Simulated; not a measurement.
# HgS (Cinnabar, P3_221): phonons and vibrational spectra, part 2 of 2

How does HgS (Cinnabar, P3_221) vibrate, and is this structure a minimum?

DFT PBEsol, scalar-relativistic, plane waves, PAW; PAW set soft_1.

So far. Step 3 (Tight relaxation): The largest force component left is 0.13 meV/Å and the pressure is 0.001 GPa, within the tolerances set. The cell now holds 23.28 Å³/atom. The relaxed cell has a = 4.140, c = 9.409 Å (conventional setting).

### Step 4. Zone-centre response

The zone centre is the only wavevector solved here; it holds the modes that light can see, as far as symmetry allows. The response to a homogeneous field gives the Born charges and the dielectric tensor.

input.yaml

```yaml
crystal:
  lattice:
    - [4.1400077631, 0.0, 0.0]
    - [-2.0700038815, 3.5853518947, 0.0]
    - [0.0, 0.0, 9.4092379948]
  atoms:
    - { symbol: Hg, position: [0.7105566484, 0.0, 0.6666666667] }
    - { symbol: Hg, position: [0.0, 0.7105566484, 0.3333333333] }
    - { symbol: Hg, position: [0.2894433516, 0.2894433516, 0.0] }
    - { symbol: S, position: [0.4994976753, 0.0, 0.1666666667] }
    - { symbol: S, position: [0.0, 0.4994976753, 0.8333333333] }
    - { symbol: S, position: [0.5005023247, 0.5005023247, 0.5] }
kpoints:
  mp_grid: { grid: [9, 9, 4] }
hamiltonian:
  xc: pbesol
  pseudopotentials: { kind: paw, paw: { folder: soft_1 }, xc_functional: pbe }
scf:
  occupations: { method: fixed }
output:
  eigenvalues: true
phonons:
  method: dfpt
  dielectric: true
  rigid_motions: translations
```

On the command line:

```
> dft run input.yaml --threads 8 --pin off --max-ram 15360MiB --backend cpu --events-out ev --progress --plain --runs-dir out
```

Numbers of over 12 decimals in the logs are rounded to 6 here.

The program printed:

```text
[...]
Crystal: 6 atoms, lattice volume = 139.665 Å³
Basis set: ecut = 420 eV, 2683 PW (Γ), exchange–correlation on 60×60×144 points (8 copies of the dense FFT grid, shifted against one another)
Bands: 47, of which v1, the nominal top of the filled ones, is band 39 counted from 1 (38 counted from 0)
Symmetry: 6 space group operations
k-points: 163 of 324 (irreducible under 1 space group operation, time reversal used)
[...]
SCF iter   1: F=—  HF=-43665.897668 eV  |F-HF|=—  |Δ(HF+E_count)|=         —  Δρ=2.80e-2  dr2=9.55e-1  ethr=3.10e-3  ⟨swp⟩=5.0  Hψ=27364  notcnv=0  defer=969
[...]
SCF iter  10: F=-43665.658212 eV  HF=-43665.658212 eV  |F-HF|=1.46e-11  |Δ(HF+E_count)|=  4.37e-11  Δρ=8.08e-8  dr2=8.15e-12  ethr=1.00e-12  ⟨swp⟩=16.2  Hψ=54033  notcnv=0
SCF 1 converged in 10 iterations: F = -43665.658212 eV  dr2 = 8.15e-12
[...]
NSCF: frozen V_eff on 6 k-points
DFPT response loops at Γ: preconditioner auto → Resta (q_TF=auto, 2.476 Å⁻¹)  ε∞=7.0 (no band partly filled); β = 1.00, the filter's whole step (`scf.mixing.beta` (0.50) is not read by the response loops at its default; to damp them type it under 1.00, their step now; it binds the ground state too); Broyden in place of MSR1
── the response to a field inside a basis, on 10×10×4 k-points: an SCF that follows is theirs, and a resumed run solves both again ──
Bands: 40, of which v1, the nominal top of the filled ones, is band 39 counted from 1 (38 counted from 0)
k-points: 110 of 400 (irreducible under 2 space group operations, time reversal used)
[...]
Eigensolver: Dense (110 Hₖ)
SCF iter   1: F=—  HF=-43665.563131 eV  |F-HF|=—  |Δ(HF+E_count)|=         —  Δρ=2.30e-4  dr2=1.90e-5  ethr=1.00e-1
[...]
SCF iter   4: F=-43665.563146 eV  HF=-43665.563146 eV  |F-HF|=9.46e-9  |Δ(HF+E_count)|=   8.05e-8  Δρ=2.99e-6  dr2=1.49e-8  ethr=3.06e-10
SCF 1 converged in 4 iterations: F = -43665.563146 eV  dr2 = 1.49e-8
[...]
SCF converged after 10 iterations
Free energy (F): -43665.658212 eV
[...]
Internal energy: -43665.658212 eV  (E = F + TS)
E sigma→0 (E₀):  -43665.658212 eV
Fermi energy:    8.995527 eV
[...]
--- Band table (eV; the first three rows and the last of 163) ---
  k-point 0: bands = [... 35 lower, 7.5733, 8.6336, 8.9625, 8.9625, 10.2297, 12.1492, 12.1492, 13.8108, ... 4 higher]
  k-point 1: bands = [... 35 lower, 7.6937, 8.7993, 8.9232, 8.9936, 10.4885, 11.8395, 11.9603, 13.6387, ... 4 higher]
  k-point 2: bands = [... 35 lower, 7.6507, 8.9073, 8.9626, 8.9626, 11.1479, 11.1479, 11.8115, 13.6384, ... 4 higher]
  k-point 162: bands = [... 35 lower, 7.1097, 7.8480, 8.1278, 8.3786, 11.0319, 11.4149, 12.4091, 12.8883, ... 4 higher]
--- Phonons (Γ-DFPT): 6 representative perturbations + reference, on 163 of 324 k-points (Σ response iterations 21) ---
  k mesh reduced under 1 symmetry operation, with k and −k counted as one. Each operation leaves every solved perturbation unchanged. A smaller set is not considered because the run solves the response to a homogeneous field
  ASR residual: 4.838e-5 → 0.000e0 eV/Å²; symmetrization residual: 1.200e-5 eV/Å²
  ASR residual per site (eV/Å²): 3.35e-5 3.35e-5 3.35e-5 4.84e-5 4.70e-5 4.70e-5
  Γ frequencies (cm⁻¹): 0.00 0.00 0.00 31.28 41.49 42.05 42.05 82.61 82.61 104.25 104.97 104.97 247.27 270.91 270.91 326.26 326.26 329.10
  ε∞ (high-frequency dielectric tensor):
        8.577343    -0.000000    -0.000000
       -0.000000     8.577343     0.000000
       -0.000000     0.000000    10.528545
  ε⁰ (static dielectric tensor: ions relaxed, cell fixed):
       19.004965    -0.000000     0.000000
       -0.000000    19.004965    -0.000000
        0.000000    -0.000000    28.724761
  ε⁰ − ε∞ (ionic part):
       10.427622    -0.000000     0.000000
       -0.000000    10.427622    -0.000000
        0.000000    -0.000000    18.196215
  softest optical mode at Γ: 31.28 cm⁻¹; the repairs (sum rule, projections) moved no ω² at Γ by more than (1.51 cm⁻¹)²
  Born effective charges Z* (e; rows j = field, columns β = displacement):
    site 0:
         1.55946    0.00000   -0.00000
         0.00000    2.40008   -0.13477
         0.00000    0.43071    2.30111
    site 1:
         2.18993    0.36400    0.11672
         0.36400    1.76962    0.06739
        -0.37301   -0.21536    2.30111
    site 2:
         2.18993   -0.36400   -0.11672
        -0.36400    1.76962    0.06739
         0.37301   -0.21536    2.30111
    site 3:
        -1.61148   -0.00000   -0.00000
        -0.00000   -2.34806   -0.20870
        -0.00000   -0.25197   -2.30111
    site 4:
        -2.16391   -0.31895    0.18074
        -0.31895   -1.79563    0.10435
         0.21821    0.12599   -2.30111
    site 5:
        -2.16391    0.31895   -0.18074
         0.31895   -1.79563    0.10435
        -0.21821    0.12599   -2.30111
  Z* charge neutrality: 3.693e-3 e pre-enforcement
  solved inside a basis spanned on kpoints, on 10×10×4 k-points, its susceptibility summed on 14×14×6: ε∞ is read to err by 3.3e-2, Z* by 2.3e-2 e (field_mesh: kpoints solves on kpoints); Z* is corrected for what the basis lacks
  optical modes at Γ without the LO–TO term, one row a degenerate level:
      ω (cm⁻¹)  modes    IR ((D/Å)²/amu)
         31.28      1             0.5978
         41.49      1             0.0000
         42.05      2             0.0946
         82.61      2             2.2287
        104.25      1             5.5786
        104.97      2             9.8131
        247.27      1             0.0000
        270.91      2             4.0172
        326.26      2             4.2821
        329.10      1             7.2830
  optical modes at Γ + LO–TO along q̂ = [1.0000, 0.0000, 0.0000]:
      ω (cm⁻¹)  modes    IR ((D/Å)²/amu)
         31.28      1             0.5978
         41.49      1             0.0000
         42.05      1             0.0473
[...]
optical modes at Γ + LO–TO along q̂ = [0.0000, 1.0000, 0.0000]:
      ω (cm⁻¹)  modes    IR ((D/Å)²/amu)
[...]
329.10      1             7.2830
        333.50      1             3.2879
  optical modes at Γ + LO–TO along q̂ = [0.0000, 0.0000, 1.0000]:
      ω (cm⁻¹)  modes    IR ((D/Å)²/amu)
         37.71      1             0.1532
         41.49      1             0.0000
         42.05      2             0.0946
         82.61      2             2.2287
        104.97      2             9.8131
        135.81      1             4.7518
        247.27      1             0.0000
        270.91      2             4.0172
        326.26      2             4.2821
        346.14      1             8.5545
```

Run time: 2.7 min. Hardware: 8 threads of Arm Neoverse V2, shared host; peak memory 3.9 GiB; 20 min of CPU time.

Reading the cycles: dr2 is the Hartree energy of the density residual (eV), the measure of convergence; HF is the Harris–Foulkes estimate of the energy, which meets the free energy F at convergence.

This step gave:

```
sum-rule residual before enforcement                    : 4.84e-5 eV/Å²
miss of the charge sum rule                             : 0.003693 e
estimated error of the dielectric tensor                : 0.03328
estimated error of the Born charges                     : 0.02339 e
point group                                             : 32
highest optical mode at the zone centre (no LO-TO term) : 329.1 cm⁻¹
lowest optical zone-centre mode                         : 31.28 cm⁻¹
mean high-frequency dielectric constant                 : 9.228
largest Born charge (third of the trace)                : 2.087 e
mean static dielectric constant                         : 22.24
top of the zone-centre spectrum with the field          : 346.1 cm⁻¹
```

Without the LO-TO term. Patterns of degenerate modes are one choice out of their space. Modes at Γ, with each element's share of the kinetic energy:

```csv
mode,frequency (cm⁻¹),symmetry,Hg %,S %
1,0.0,acoustic,86,14
2,0.0,acoustic,86,14
3,0.0,acoustic,86,14
4,31.3,A2,90,10
5,41.5,A1,99,1
6,42.0,E,97,3
7,42.0,E,97,3
8,82.6,E,88,12
9,82.6,E,88,12
10,104.2,A2,4,96
11,105.0,E,6,94
12,105.0,E,6,94
13,247.3,A1,1,99
14,270.9,E,10,90
15,270.9,E,10,90
16,326.3,E,13,87
17,326.3,E,13,87
18,329.1,A2,19,81
```

Displacements in mode 4 (31.3 cm⁻¹), the largest set to 1:
```
Hg1  0.00  1.00 -0.12
Hg2 -0.87 -0.50 -0.12
Hg3  0.87 -0.50 -0.12
S4   0.00 -0.41  0.72
S5   0.36  0.21  0.72
S6  -0.36  0.21  0.72
```

Displacements in mode 10 (104.2 cm⁻¹), the largest set to 1:
```
Hg1  0.00 -0.02 -0.10
Hg2  0.02  0.01 -0.10
Hg3 -0.02  0.01 -0.10
S4   0.00  1.00  0.63
S5  -0.87 -0.50  0.63
S6   0.87 -0.50  0.63
```

Optical modes at the zone centre, without and with the macroscopic field of the longitudinal modes; each column is sorted by frequency, so a row need not hold one and the same mode. Modes with and without the field, by row:

```csv
rank among optical modes,no field (cm⁻¹),"q along (1, 0, 0) (cm⁻¹)","q along (0, 0, 1) (cm⁻¹)"
1,31.3,31.3,37.7
2,41.5,41.5,41.5
3,42,42,42
4,42,42.5,42
5,82.6,82.6,82.6
6,82.6,86,82.6
7,104.2,104.2,105
8,105,105,105
9,105,141.9,135.8
10,247.3,247.3,247.3
11,270.9,270.9,270.9
12,270.9,277.6,270.9
13,326.3,326.3,326.3
14,326.3,329.1,326.3
15,329.1,333.5,346.1
```

Born charge (rows field, columns displacement) (e), principal values of the symmetric part by kind of site:

```csv
atom,atoms with these values,low,middle,high,mean
Hg1,3,1.56,2.19,2.51,2.09
S4,3,-2.56,-2.09,-1.61,-2.09
```

In full for S4:

```
-1.61  0.00  0.00
 0.00 -2.35 -0.21
 0.00 -0.25 -2.30
```

High-frequency dielectric tensor:

```
 8.58  0.00  0.00
 0.00  8.58  0.00
 0.00  0.00 10.53
```

Static dielectric tensor (ions relaxed, fixed cell):

```
19.00  0.00  0.00
 0.00 19.00  0.00
 0.00  0.00 28.72
```

Transverse modes. Lines of the infrared spectrum (strongest = 100):

```csv
position (cm⁻¹),lines merged,relative intensity
31,1,6.1
42,2,1.0
83,1,23
104,1,57
105,1,100
247,1,0.0
271,1,41
326,1,44
329,1,74
```

Before it was imposed, the acoustic sum rule was missed by 4.8e-5 eV/Å² and the charge sum rule by 0.0037 e. Small misses are needed for a sound result but don't prove that mesh and cutoff are converged. The lowest optical mode is real, 31.3 cm⁻¹.

### Step 5. Summary of results

```json
{
 "space group after relaxation (within 0.01 Å)": "P3_221",
 "volume per atom": "23.3 Å³",
 "gap on the k-mesh": "1.23 eV",
 "highest optical mode at the zone centre (no LO-TO term)": "329 cm⁻¹",
 "top of the zone-centre spectrum with the field": "346 cm⁻¹",
 "lowest optical zone-centre mode": "31.3 cm⁻¹",
 "mean high-frequency dielectric constant": "9.23",
 "mean static dielectric constant": "22.2",
 "largest Born charge (third of the trace)": "2.09 e",
 "imaginary modes at Γ (the only wavevector solved)": "none"
}
```

The structure is stable against zone-centre distortions, since no mode there is imaginary; other wavevectors were not solved, so zone-boundary instabilities are untested. Without the field, the optical modes at Γ span 31 to 329 cm⁻¹. No dispersion was computed. The highest mode in this list at Γ, 329.1 cm⁻¹, is mostly motion of S (81 % of the kinetic energy). With the macroscopic field of the longitudinal modes the top of the zone-centre spectrum lies at 346 cm⁻¹, against 329 cm⁻¹ without it. Lattice motion raises the mean dielectric constant from 9.228 to 22.24. The strongest infrared line is at 105 cm⁻¹. Spin-orbit coupling is left out, which can matter for the heavy elements here. The PAW files were made for PBE and serve the other functionals too. These are harmonic frequencies at zero temperature: anharmonic shifts, linewidths and thermal expansion are left out.

[Logs are printed without paths, hosts, clocks, repeated set-up lines and the standing remarks that a program may print on its own settings, such as how far it seeks lower states.]

[Hosts, paths, dates, database ids (printed as entryN), source tags and the programs' standing remarks are cut or masked in the printed files.]
